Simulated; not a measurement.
## MgB2C2 (Pnnm): V_B, q = +1

Aim: the structure, spin and electronic states of V_B in MgB2C2 (Pnnm) with charge +1. The model is a cell of 80 host atoms with 1 B taken out.

Main program and level: unnamed code; plane-wave PAW DFT, PBEsol; relaxation and single points of a defect supercell at fixed charge in a uniform background.

### 1. The structure

The cell holds 79 atoms: 16 Mg, 31 B and 32 C. Cell: a = 8.529 Å, b = 8.529 Å, c = 11.064 Å, α = 90.0°, β = 90.0°, γ = 65.6°. It derives from MgB2C2 (space group Pnnm). Nearest the centre at fractional (0.423, 0.807, 0.500): C58 at 1.57 Å, C34 at 1.59 Å, C53 at 1.59 Å, Mg44 at 2.42 Å, Mg22 at 2.44 Å, Mg42 at 2.44 Å, B48 at 2.71 Å, B28 at 2.71 Å. The cell carries charge +1.

As a file:

```xyz
79
Lattice="4.6170 7.1710 0.0000 -4.6170 7.1710 0.0000 0.0000 0.0000 11.0636" Properties=species:S:1:pos:R:3 pbc="T T T"
Mg   -2.3085    3.5855    1.3829
Mg    2.3085    3.5855    1.3829
Mg    0.0000    0.0000    0.0000
Mg    0.0000    7.1710    0.0000
B    -0.5350    5.2320    1.3829
B    -0.5350   12.4030    1.3829
B     0.5350    1.9390    1.3829
B     0.5350    9.1100    1.3829
B    -1.7735    8.8175    0.0000
B     2.8435    8.8175    0.0000
B    -2.8435    5.5245    0.0000
B     1.7735    5.5245    0.0000
C    -0.9958    1.5835    1.3829
C    -0.9958    8.7545    1.3829
C     0.9958    5.5875    1.3829
C     0.9958   12.7585    1.3829
C    -1.3128    5.1690    0.0000
C     3.3043    5.1690    0.0000
C    -3.3043    9.1730    0.0000
C     1.3128    9.1730    0.0000
Mg   -2.3085    3.5855    4.1488
Mg    2.3085    3.5855    4.1488
Mg    0.0000    0.0000    2.7659
Mg    0.0000    7.1710    2.7659
B    -0.5350    5.2320    4.1488
B    -0.5350   12.4030    4.1488
B     0.5350    1.9390    4.1488
B     0.5350    9.1100    4.1488
B    -1.7735    8.8175    2.7659
B     2.8435    8.8175    2.7659
B    -2.8435    5.5245    2.7659
B     1.7735    5.5245    2.7659
C    -0.9958    1.5835    4.1488
C    -0.9958    8.7545    4.1488
C     0.9958    5.5875    4.1488
C     0.9958   12.7585    4.1488
C    -1.3128    5.1690    2.7659
C     3.3043    5.1690    2.7659
C    -3.3043    9.1730    2.7659
C     1.3128    9.1730    2.7659
Mg   -2.3085    3.5855    6.9147
Mg    2.3085    3.5855    6.9147
Mg    0.0000    0.0000    5.5318
Mg    0.0000    7.1710    5.5318
B    -0.5350    5.2320    6.9147
B    -0.5350   12.4030    6.9147
B     0.5350    1.9390    6.9147
B     0.5350    9.1100    6.9147
B     2.8435    8.8175    5.5318
B    -2.8435    5.5245    5.5318
B     1.7735    5.5245    5.5318
C    -0.9958    1.5835    6.9147
C    -0.9958    8.7545    6.9147
C     0.9958    5.5875    6.9147
C     0.9958   12.7585    6.9147
C    -1.3128    5.1690    5.5318
C     3.3043    5.1690    5.5318
C    -3.3043    9.1730    5.5318
C     1.3128    9.1730    5.5318
Mg   -2.3085    3.5855    9.6806
Mg    2.3085    3.5855    9.6806
Mg    0.0000    0.0000    8.2977
Mg    0.0000    7.1710    8.2977
B    -0.5350    5.2320    9.6806
B    -0.5350   12.4030    9.6806
B     0.5350    1.9390    9.6806
B     0.5350    9.1100    9.6806
B    -1.7735    8.8175    8.2977
B     2.8435    8.8175    8.2977
B    -2.8435    5.5245    8.2977
B     1.7735    5.5245    8.2977
C    -0.9958    1.5835    9.6806
C    -0.9958    8.7545    9.6806
C     0.9958    5.5875    9.6806
C     0.9958   12.7585    9.6806
C    -1.3128    5.1690    8.2977
C     3.3043    5.1690    8.2977
C    -3.3043    9.1730    8.2977
C     1.3128    9.1730    8.2977
```

Known beforehand: the electronic dielectric constant, (10.49, 6.47, 9.37), and the static one, (15.98, 10.31, 13.23), computed on the host (DFPT, PBEsol).

The cell's shortest repeat is 8.5 Å.

Spin is on, and the cell's moment is fixed at 2 μB.

### 2. Geometry, PBEsol

Each atom starts 0.08 Å or so off its site in a random direction: a symmetric start keeps its symmetry, and would miss off-centre moves and Jahn–Teller distortions. Forces are taken at the zone centre alone. The cell holds 1 electron fewer than the neutral one, with a uniform background that keeps it neutral on the whole. The moment is locked at 2 μB to get this spin state; other moments, where tried, are runs of their own.

The input, qp1_M2.relax/input.yaml:

```yaml
crystal:
  lattice:
    - [4.61704896, 7.1710112, 0.0]
    - [-4.61704896, 7.1710112, 0.0]
    - [0.0, 0.0, 2.76589616]
  atoms:
    - { symbol: Mg, position: [0.0, 0.5, 0.5] }
    - { symbol: Mg, position: [0.5, 0.0, 0.5] }
    - { symbol: Mg, position: [0.0, 0.0, 0.0] }
    - { symbol: Mg, position: [0.5, 0.5, 0.0] }
    - { symbol: B, position: [0.30686491, 0.42274145, 0.5] }
    - { symbol: B, position: [0.80686491, 0.92274145, 0.5] }
    - { symbol: B, position: [0.19313509, 0.07725855, 0.5] }
    - { symbol: B, position: [0.69313509, 0.57725855, 0.5] }
    - { symbol: B, position: [0.42274145, 0.80686491, 0.0] }
    - { symbol: B, position: [0.92274145, 0.30686491, 0.0] }
    - { symbol: B, position: [0.07725855, 0.69313509, 0.0] }
    - { symbol: B, position: [0.57725855, 0.19313509, 0.0] }
    - { symbol: C, position: [0.00257364, 0.21824658, 0.5] }
    - { symbol: C, position: [0.50257364, 0.71824658, 0.5] }
    - { symbol: C, position: [0.49742636, 0.28175342, 0.5] }
    - { symbol: C, position: [0.99742636, 0.78175342, 0.5] }
    - { symbol: C, position: [0.21824658, 0.50257364, 0.0] }
    - { symbol: C, position: [0.71824658, 0.00257364, 0.0] }
    - { symbol: C, position: [0.28175342, 0.99742636, 0.0] }
    - { symbol: C, position: [0.78175342, 0.49742636, 0.0] }
  supercell: [1, 1, 4]
  defects: [{ vacancy: 48 }]
total_charge: 1
basis:
  ecutwfc: 420
  xc_grid: 2
hamiltonian:
  xc: pbesol
kpoints:
  mp_grid: { grid: [1, 1, 1] }
magnetization:
  spin_polarized: true
  initial_magnetization: 2
  spin_locking: { lock_magnetization: hard }
scf:
  occupations: { method: fixed }
  max_iter: 60
output:
  forces: true
  charged_corrections:
    epsilon: [10.49, 6.47, 9.37]
    static_epsilon: [15.98, 10.31, 13.23]
relax:
  f_tol: 0.02
  max_steps: 80
  random_displacement: { amplitude: 0.08, seed: 3614 }
checkpoint:
  write: "../qp1_M2.relax.run"
  compress: false
  write_wavefunctions: true
  write_every: 100000
```

Command:

```
$ dft run input.yaml --threads 4 --pin off --max-ram 6594MiB --backend cpu --events-out ev --progress --plain --runs-dir out
```

Numbers of over 12 decimals in the logs are rounded to 6 here.

Output:

```text
[... repeated set-up lines and file paths are left out, and long positions are rounded to six places ...]
Engine: dft, aarch64-unknown-linux-gnu
Pseudopotentials: kind: paw
Pseudopotential: Mg, paw, valence charge 10, recommended cutoff 420 eV (normal), Mg.paw
Pseudopotential: B, paw, valence charge 3, recommended cutoff 420 eV (normal), B.paw
Pseudopotential: C, paw, valence charge 4, recommended cutoff 420 eV (normal), C.paw
Functional definition: PBEsol
  exchange = pbesol_x
  correlation = pbesol_c
Crystal: 79 atoms, lattice volume = 732.606 Å³
Basis set: ecut = 420 eV, 14317 PW (Γ), exchange–correlation on 120×120×150 points (8 copies of the dense FFT grid, shifted against one another)
Bands: 270, of which v1, the nominal top of the filled ones, is band 190 counted from 1 (189 counted from 0)
Symmetry: 1 space group operations
k-points: 1
Non-local potential: Mg, projectors of the file, l = 0: 3, l = 1: 2, l = 2: 1
Non-local potential: B, projectors of the file, l = 0: 2, l = 1: 2, l = 2: 1
Non-local potential: C, projectors of the file, l = 0: 2, l = 1: 2, l = 2: 1
PAW form: soft (Blöchl's): semilocal exchange-correlation on the pseudo side does not see the compensation charge
PAW frozen core: Mg, regenerated for the run's functional, and the local potential with it (the file was generated under x = pbe(κ = 0.804, μ = 0.219515), c = pbe(β = 0.066725))
PAW frozen core: B, regenerated for the run's functional, and the local potential with it (the file was generated under x = pbe(κ = 0.804, μ = 0.219515), c = pbe(β = 0.066725))
PAW frozen core: C, regenerated for the run's functional, and the local potential with it (the file was generated under x = pbe(κ = 0.804, μ = 0.219515), c = pbe(β = 0.066725))
PAW one-centre angular grid: Mg, 110 points (default); XC on 64 Gauss nodes
PAW one-centre angular grid: B, 110 points (default); XC on 64 Gauss nodes
PAW one-centre angular grid: C, 110 points (default); XC on 64 Gauss nodes
Initial density: superposition of atomic densities (chi_scale 0.1, normalization cell, long waves kept (reshape's long-wave potential 0.03 eV rms))
Starting moments: Σ|m| = 2 μB on 79 of 79 sites
Initial wavefunctions: pseudopotential atomic-orbital guess
Functional: x = pbesol(κ = 0.804, μ = 0.123457), c = pbesol(β = 0.046)
SCF iter   1: F=—  HF=-43264.917068 eV  |F-HF|=—  |Δ(HF+E_count)|=         —  Δρ=5.58e-2 (↑5.44e-2 ↓5.58e-2)  dr2=1.06e2  dr2_m=2.48e-1  M=2.000 μB ∫|m|=2.005 μB  β_m=0.30  ethr=3.10e-3  ⟨swp⟩=5.0  Hψ=1716  notcnv=0  defer=148
preconditioner: auto → Resta (q_TF=auto, 2.446 Å⁻¹)  ε∞=3.8  [insulator: Δε(μ)=0.205 eV  Ē_g=13.016 eV  n_scr=194 (ndim 8)  ℏωp=21.8 eV  f_vac=0.000  ε∞_Penn≈3.8]
spin=Collinear: Resta preconditioning applied to the charge; magnetization (m = ρ↑ − ρ↓) channel mixes plain (no charge-response kernel on spin).
SCF iter   2: F=—  HF=-43244.592114 eV  |F-HF|=—  |Δ(HF+E_count)|=    2.03e1  Δρ=3.56e-2 (↑3.51e-2 ↓3.56e-2)  dr2=4.30e1  dr2_m=1.15e-1  M=2.000 μB ∫|m|=2.012 μB  β_m=0.55  ethr=3.10e-3  ⟨swp⟩=2.0  Hψ=809  notcnv=0  defer=151
SCF iter   3: F=—  HF=-43230.347576 eV  |F-HF|=—  |Δ(HF+E_count)|=    1.42e1  Δρ=8.26e-3 (↑8.26e-3 ↓7.88e-3)  dr2=2.89e0  dr2_m=3.17e-2  M=2.000 μB ∫|m|=2.159 μB  β_m=0.60  ethr=3.10e-3  ⟨swp⟩=3.0  Hψ=663  notcnv=0  defer=155
SCF iter   4: F=—  HF=-43229.926407 eV  |F-HF|=—  |Δ(HF+E_count)|=   4.21e-1  Δρ=5.67e-3 (↑5.67e-3 ↓4.26e-3)  dr2=1.46e0  dr2_m=1.29e-2  M=2.000 μB ∫|m|=2.132 μB  β_m=0.55  ethr=7.62e-4  ⟨swp⟩=3.0  Hψ=757  notcnv=0  defer=156
SCF iter   5: F=—  HF=-43229.780206 eV  |F-HF|=—  |Δ(HF+E_count)|=   1.46e-1  Δρ=2.18e-3 (↑2.18e-3 ↓1.98e-3)  dr2=2.25e-1  dr2_m=2.79e-3  M=2.000 μB ∫|m|=2.131 μB  β_m=0.57  ethr=3.85e-4  ⟨swp⟩=2.5  Hψ=593  notcnv=0  defer=156
SCF iter   6: F=—  HF=-43229.767270 eV  |F-HF|=—  |Δ(HF+E_count)|=   1.29e-2  Δρ=1.14e-3 (↑8.17e-4 ↓1.14e-3)  dr2=4.27e-2  dr2_m=1.32e-3  M=2.000 μB ∫|m|=2.146 μB  β_m=0.63  ethr=5.91e-5  ⟨swp⟩=2.0  Hψ=439  notcnv=0  defer=156
SCF iter   7: F=—  HF=-43229.770397 eV  |F-HF|=—  |Δ(HF+E_count)|=   3.13e-3  Δρ=6.38e-4 (↑3.26e-4 ↓6.38e-4)  dr2=1.17e-2  dr2_m=4.42e-4  M=2.000 μB ∫|m|=2.139 μB  β_m=0.59  ethr=1.12e-5  ⟨swp⟩=2.0  Hψ=564  notcnv=0  defer=156
SCF iter   8: F=—  HF=-43229.770545 eV  |F-HF|=—  |Δ(HF+E_count)|=   1.48e-4  Δρ=2.10e-4 (↑2.03e-4 ↓2.10e-4)  dr2=1.46e-3  dr2_m=3.35e-5  M=2.000 μB ∫|m|=2.144 μB  β_m=0.64  ethr=3.09e-6  ⟨swp⟩=2.0  Hψ=591  notcnv=0  defer=156
SCF iter   9: F=—  HF=-43229.771181 eV  |F-HF|=—  |Δ(HF+E_count)|=   6.36e-4  Δρ=8.74e-5 (↑8.48e-5 ↓8.74e-5)  dr2=2.59e-4  dr2_m=8.35e-6  M=2.000 μB ∫|m|=2.143 μB  β_m=0.66  ethr=3.83e-7  ⟨swp⟩=2.0  Hψ=733  notcnv=0  defer=148
SCF iter  10: F=—  HF=-43229.771266 eV  |F-HF|=—  |Δ(HF+E_count)|=   8.54e-5  Δρ=3.64e-5 (↑3.64e-5 ↓3.22e-5)  dr2=2.63e-5  dr2_m=2.52e-6  M=2.000 μB ∫|m|=2.143 μB  β_m=0.68  ethr=6.82e-8  ⟨swp⟩=2.0  Hψ=599  notcnv=0  defer=149
SCF iter  11: F=—  HF=-43229.771283 eV  |F-HF|=—  |Δ(HF+E_count)|=   1.64e-5  Δρ=1.68e-5 (↑1.68e-5 ↓1.40e-5)  dr2=2.93e-6  dr2_m=1.08e-6  M=2.000 μB ∫|m|=2.143 μB  β_m=0.77  ethr=2.63e-9  ⟨swp⟩=4.0  Hψ=1222  notcnv=0
SCF iter  12: F=—  HF=-43229.771286 eV  |F-HF|=—  |Δ(HF+E_count)|=   2.88e-6  Δρ=1.32e-5 (↑1.32e-5 ↓7.65e-6)  dr2=1.15e-6  dr2_m=6.09e-7  M=2.000 μB ∫|m|=2.143 μB  β_m=0.89  ethr=7.71e-10  ⟨swp⟩=3.0  Hψ=1092  notcnv=0
SCF iter  13: F=—  HF=-43229.771287 eV  |F-HF|=—  |Δ(HF+E_count)|=   1.14e-6  Δρ=6.96e-6 (↑6.96e-6 ↓4.23e-6)  dr2=2.81e-7  dr2_m=1.94e-7  M=2.000 μB ∫|m|=2.143 μB  β_m=0.94  ethr=3.02e-10  ⟨swp⟩=3.0  Hψ=1039  notcnv=0
SCF iter  14: F=-43229.771287 eV  HF=-43229.771287 eV  |F-HF|=4.10e-7  |Δ(HF+E_count)|=   4.78e-7  Δρ=3.69e-6 (↑2.01e-6 ↓3.69e-6)  dr2=4.90e-7  dr2_m=1.68e-8  M=2.000 μB ∫|m|=2.143 μB  ethr=7.40e-11  ⟨swp⟩=3.0  Hψ=1008  notcnv=0
SCF 1 converged in 14 iterations: F = -43229.771287 eV  dr2 = 4.90e-7
  greatest PAW one-centre occupation: 1.000 electrons in one spin orbital (limit 2), on the Mg atom at site 59 (counted from 0), in its partial waves of l = 0
relax step   1: F+E_penalty+E_count = -43229.77128677 eV  Δ(F+E_penalty+E_count) = +0.000e0 eV  max|allowed force component| = 4.334e0 eV/Å  Δτ_max = 0.0000 Å  (14 SCF iters, dr2 threshold 1.00e-5 eV, accepted)
[... the SCF cycles and remarks between the steps are left out from here to the last step ...]
relax step   2: F+E_penalty+E_count = -43233.78673112 eV  Δ(F+E_penalty+E_count) = -4.015e0 eV  max|allowed force component| = 2.189e0 eV/Å  Δτ_max = 0.1492 Å  (10 SCF iters, dr2 threshold 1.00e-4 eV, accepted)
relax step   3: F+E_penalty+E_count = -43234.99753767 eV  Δ(F+E_penalty+E_count) = -1.211e0 eV  max|allowed force component| = 3.583e-1 eV/Å  Δτ_max = 0.2000 Å  (8 SCF iters, dr2 threshold 1.00e-4 eV, accepted)
relax step   4: F+E_penalty+E_count = -43235.03955623 eV  Δ(F+E_penalty+E_count) = -4.202e-2 eV  max|allowed force component| = 3.531e-1 eV/Å  Δτ_max = 0.0804 Å  (8 SCF iters, dr2 threshold 8.02e-6 eV, accepted)
relax step   5: F+E_penalty+E_count = -43235.02924104 eV  Δ(F+E_penalty+E_count) = +1.032e-2 eV  max|allowed force component| = 2.434e-1 eV/Å  Δτ_max = 0.2000 Å  (10 SCF iters, dr2 threshold 7.79e-6 eV, rejected (line search))
relax step   6: F+E_penalty+E_count = -43235.07708561 eV  Δ(F+E_penalty+E_count) = -3.753e-2 eV  max|allowed force component| = 7.326e-2 eV/Å  Δτ_max = 0.0677 Å  (12 SCF iters, accepted)
SCF iter   1: F=—  HF=-43235.078895 eV  |F-HF|=—  |Δ(HF+E_count)|=         —  Δρ=2.93e-4 (↑2.86e-4 ↓2.93e-4)  dr2=2.10e-3  dr2_m=6.64e-5  M=2.000 μB ∫|m|=2.133 μB  β_m=0.30  ethr=4.08e-6  ⟨swp⟩=5.0  Hψ=934  notcnv=0  defer=156
SCF iter   2: F=—  HF=-43235.078572 eV  |F-HF|=—  |Δ(HF+E_count)|=   3.23e-4  Δρ=2.03e-4 (↑1.97e-4 ↓2.03e-4)  dr2=8.62e-4  dr2_m=3.55e-5  M=2.000 μB ∫|m|=2.133 μB  β_m=0.58  ethr=5.52e-7  ⟨swp⟩=1.0  Hψ=556  notcnv=0  defer=156
SCF iter   3: F=—  HF=-43235.078380 eV  |F-HF|=—  |Δ(HF+E_count)|=   1.92e-4  Δρ=3.50e-5 (↑3.40e-5 ↓3.50e-5)  dr2=3.84e-5  dr2_m=1.48e-6  M=2.000 μB ∫|m|=2.133 μB  β_m=0.60  ethr=2.27e-7  ⟨swp⟩=2.0  Hψ=664  notcnv=0  defer=148
SCF iter   4: F=—  HF=-43235.078607 eV  |F-HF|=—  |Δ(HF+E_count)|=   2.27e-4  Δρ=1.80e-5 (↑1.68e-5 ↓1.80e-5)  dr2=1.39e-5  dr2_m=3.17e-7  M=2.000 μB ∫|m|=2.133 μB  β_m=0.58  ethr=1.01e-8  ⟨swp⟩=2.0  Hψ=609  notcnv=0  defer=148
SCF iter   5: F=—  HF=-43235.078607 eV  |F-HF|=—  |Δ(HF+E_count)|=   5.30e-7  Δρ=7.83e-6 (↑6.17e-6 ↓7.83e-6)  dr2=1.53e-6  dr2_m=7.75e-8  M=2.000 μB ∫|m|=2.133 μB  β_m=0.58  ethr=3.65e-9  ⟨swp⟩=2.0  Hψ=557  notcnv=0  defer=148
SCF iter   6: F=—  HF=-43235.078607 eV  |F-HF|=—  |Δ(HF+E_count)|=   5.52e-8  Δρ=2.78e-6 (↑2.26e-6 ↓2.78e-6)  dr2=1.39e-7  dr2_m=1.43e-8  M=2.000 μB ∫|m|=2.133 μB  β_m=0.64  ethr=4.03e-10  ⟨swp⟩=2.0  Hψ=616  notcnv=0  defer=148
iter 7 did not close the SCF: its close was put off for a magnetic moment that had not settled (scf_convergence_deferred on its scf_iter line)
SCF iter   7: F=-43235.078607 eV  HF=-43235.078607 eV  |F-HF|=3.90e-9  |Δ(HF+E_count)|=   4.21e-8  Δρ=9.57e-7 (↑8.09e-7 ↓9.57e-7)  dr2=1.84e-8  dr2_m=1.80e-9  M=2.000 μB ∫|m|=2.133 μB  β_m=0.72  ethr=2.63e-11  ⟨swp⟩=3.5  Hψ=1283  notcnv=0
SCF iter   8: F=-43235.078607 eV  HF=-43235.078607 eV  |F-HF|=4.22e-10  |Δ(HF+E_count)|=   8.11e-9  Δρ=2.80e-7 (↑2.80e-7 ↓2.78e-7)  dr2=2.09e-9  dr2_m=2.15e-10  M=2.000 μB ∫|m|=2.133 μB  ethr=4.85e-12  ⟨swp⟩=1.0  Hψ=1175  notcnv=0
SCF 7 converged in 8 iterations: F = -43235.078607 eV  dr2 = 2.09e-9
relax step   7: F+E_penalty+E_count = -43235.07860667 eV  Δ(F+E_penalty+E_count) = -1.521e-3 eV  max|allowed force component| = 1.926e-2 eV/Å  Δτ_max = 0.0088 Å  (8 SCF iters, accepted)
NSCF: frozen V_eff on 1 k-points
the band table was solved once a step of the walk had ended and its energy, with any forces and stress, was formed, with the checks that follow a solve (2521 applications of the Hamiltonian). They found nothing against the state; [...]
SCF converged after 8 iterations
Stability checked in part: among states of this total moment the steps that led to this state did not find it unstable. No probe was made; neither looks for a lower state of another moment (fixed_total_moment; see scf.lower_state_search)
Magnetization: 2.0000 μB (191.0000 up, 189.0000 down)
Absolute magnetization: 2.1385 μB (∫|ρ↑−ρ↓|, with the PAW one-centre terms)
Spin contamination: 0.0049 ħ² per cell (⟨S²⟩ above its minimum at these occupations)
Per-site moments (μB) at R_I (Å): [(0.000589139, 0.946705), (0.000763573, 0.949046), (0.00188155, 0.952030), [... 76 left out ...]
Free energy (F): -43235.078607 eV
Harris-Foulkes:  -43235.078607 eV  (|F-HF|=4.22e-10)
Internal energy: -43235.078607 eV  (E = F + TS)
E sigma→0 (E₀):  -43235.078607 eV
Fermi energy:    7.950890 (↑ 8.121498, ↓ 7.571110) eV
--- Per-component energies (eV) ---
  E_band       = -4921.956957
  E_kinetic    = 5616.665957
  E_local      = -30264.187027  (includes V_loc(G=0)·N_el)
  E_nonlocal   = 2759.566528
  E_hartree    = 10680.480753
  E_xc         = -2989.875194
  E_vxc        = -3692.127236  (∫ρ·V_xc dr)
  E_paw        = -9876.281963  (= ΣΔE_a)
  E_vpaw       = -702.837530  (= ΣTr[D̂ρ^β])
  E_aug_tail   = 0.000138  (compensation charges beyond the density's cutoff)
  E_ewald      = -19163.520849
  E_core_change = 2.073051  (= ΣΔE_core)
  E_smearing   = -0.000000  (= −TS)
  E_closure    = -0.000000  (closes the sum)
  E_deformation_potential = 16.415955  (in the stress; not in F)
  Σ components = -43235.078607   (vs F -43235.078607, Δ=0.00e0)
--- Forces (eV/Å), atoms counted from 1 ---
  atom   1  Mg     0.00073087    -0.00003106    -0.00116536
  atom   2  Mg     0.00263932     0.00100768    -0.00358882
  [... 19 atoms left out ...]
  atom  22  Mg     0.00084617     0.00481233    -0.00418306
  [... 4 atoms left out ...]
  atom  27  B     -0.00727201     0.00932862     0.00893259
  atom  28  B      0.00745603    -0.00195618    -0.00328152
  [... 5 atoms left out ...]
  atom  34  C     -0.00865348    -0.00414021     0.00124915
  [... 7 atoms left out ...]
  atom  42  Mg     0.00374396     0.00718462     0.00618288
  [... 1 atom left out ...]
  atom  44  Mg     0.01926115     0.00262531     0.00121702
  [... 2 atoms left out ...]
  atom  47  B     -0.00827481     0.00845209    -0.00444862
  atom  48  B     -0.00160093    -0.00580310     0.00943028
  [... 4 atoms left out ...]
  atom  53  C      0.00864717    -0.00308724    -0.01512561
  [... 4 atoms left out ...]
  atom  58  C     -0.00051193    -0.01532103    -0.00745183
  [... 21 atoms left out ...]
  max |Σ_I F_I| component: 4.92e-5 eV/Å
--- Charged-cell corrections in eV (Makov–Payne, q = +1.000 e, ε = [15.980, 10.310, 13.230]) ---
  F (periodic)     = -43235.078607  (uncorrected; the corrections below are reported, never added to it)
  E_corr1          = +0.170678  (monopole, q²α_M/2ε̄L, of the cell on which ε is isotropic)
  F Makov-Payne    = -43234.907929  (F + E_corr1; no measured alignment; for a localised charge, not one spread in a band: unchecked)
  no potential alignment in this run, which stands beside a crystal: run the host's input off dft write-host-input, and read the two finished runs by dft place-levels (neither reads a slab, a wire or a sheet, whose cell leaves a vacuum)
--- Band table (eV) ---
  k-point 0 ↑: bands = ["-66.8936", "-66.8484", "-66.8448", "-66.8404", [... 262 left out ...] "17.2045", "17.2299", "17.2861", "17.4552"]
  k-point 0 ↓: bands = ["-66.8934", "-66.8483", "-66.8446", "-66.8395", [... 262 left out ...] "17.2322", "17.2511", "17.3262", "17.4833"]
--- Relaxed structure (7 steps of the walk, 6 accepted, 0 SCFs on fresh bases) ---
  F+E_penalty+E_count = -43235.07860667 eV   max|allowed force component| = 1.926e-2 eV/Å
  atoms:
    - { symbol: Mg, position: [0.001745, 0.499242, 0.124964] }
    - { symbol: Mg, position: [0.498042, 0.000586, 0.126467] }
    [... 19 atoms left out ...]
    - { symbol: Mg, position: [0.503267, -0.014908, 0.379766] }
    [... 4 atoms left out ...]
    - { symbol: B, position: [0.192875, 0.082422, 0.374204] }
    - { symbol: B, position: [0.697850, 0.579564, 0.376048] }
    [... 5 atoms left out ...]
    - { symbol: C, position: [0.513161, 0.706556, 0.363449] }
    [... 7 atoms left out ...]
    - { symbol: Mg, position: [0.503210, -0.014829, 0.620570] }
    [... 1 atom left out ...]
    - { symbol: Mg, position: [0.469442, 0.537801, 0.500156] }
    [... 2 atoms left out ...]
    - { symbol: B, position: [0.192857, 0.082449, 0.626128] }
    - { symbol: B, position: [0.697843, 0.579555, 0.624255] }
    [... 4 atoms left out ...]
    - { symbol: C, position: [0.513124, 0.706606, 0.636956] }
    [... 4 atoms left out ...]
    - { symbol: C, position: [0.280410, 1.036459, 0.500189] }
    [... 21 atoms left out ...]
```

Elapsed: 67 s, on 4 threads of Arm Neoverse V2, shared host; peak memory 1.4 GiB.

Relaxation path:

| step | energy less that of the first step (eV) | largest force component (eV/Å) |
| --- | --- | --- |
| 1 | 0.0000 | 4.3338 |
| 2 | -4.0154 | 2.1895 |
| 3 | -5.2263 | 0.3583 |
| 4 | -5.2683 | 0.3531 |
| 5 | -5.2580 | 0.2434 |
| 6 | -5.3058 | 0.0733 |
| 7 | -5.3073 | 0.0193 |

Relaxation step 5 was tried and not accepted.

The atoms that moved most (Å, from the sites as typed, ahead of the random displacement, the mean shift of all atoms taken out):

| atom | dx | dy | dz | length |
| --- | --- | --- | --- | --- |
| C58 | -0.187 | 0.273 | 0.000 | 0.331 |
| Mg44 | -0.316 | 0.055 | 0.000 | 0.321 |
| C53 | 0.102 | -0.005 | 0.131 | 0.166 |
| C34 | 0.102 | -0.005 | -0.129 | 0.165 |
| Mg22 | 0.083 | -0.080 | 0.051 | 0.126 |
| Mg42 | 0.083 | -0.080 | -0.051 | 0.126 |
| Mg24 | 0.082 | -0.013 | -0.002 | 0.083 |
| Mg63 | 0.082 | -0.013 | 0.002 | 0.083 |

The largest force component ends at 0.0193 eV/Å, within the tolerance of 0.02 eV/Å. The energy fell by 5.31 eV, counted from the randomly displaced start.

The atoms nearest to the centre after the run:

| atom | distance (Å) |
| --- | --- |
| C34 | 1.750 |
| C53 | 1.754 |
| C58 | 1.828 |
| Mg44 | 2.161 |
| Mg22 | 2.327 |
| Mg42 | 2.330 |
| B28 | 2.716 |
| B48 | 2.718 |
| B27 | 2.737 |
| B47 | 2.739 |
| B29 | 2.759 |
| B68 | 2.763 |

[end of part 1 of 2]

[Logs are printed without paths, hosts, clocks, repeated set-up lines and the standing remarks that a program may print on its own settings, such as how far it seeks lower states.]

[Hosts, paths, dates, database ids (printed as entryN), source tags and the programs' standing remarks are cut or masked in the printed files.]

[A defect's name tells the site on which it was built; relaxed atoms can leave that site.]

[For some hosts the program warned that the k-mesh of the response run may be too coarse for force constants and the static dielectric constant; such warnings are not shown here.]
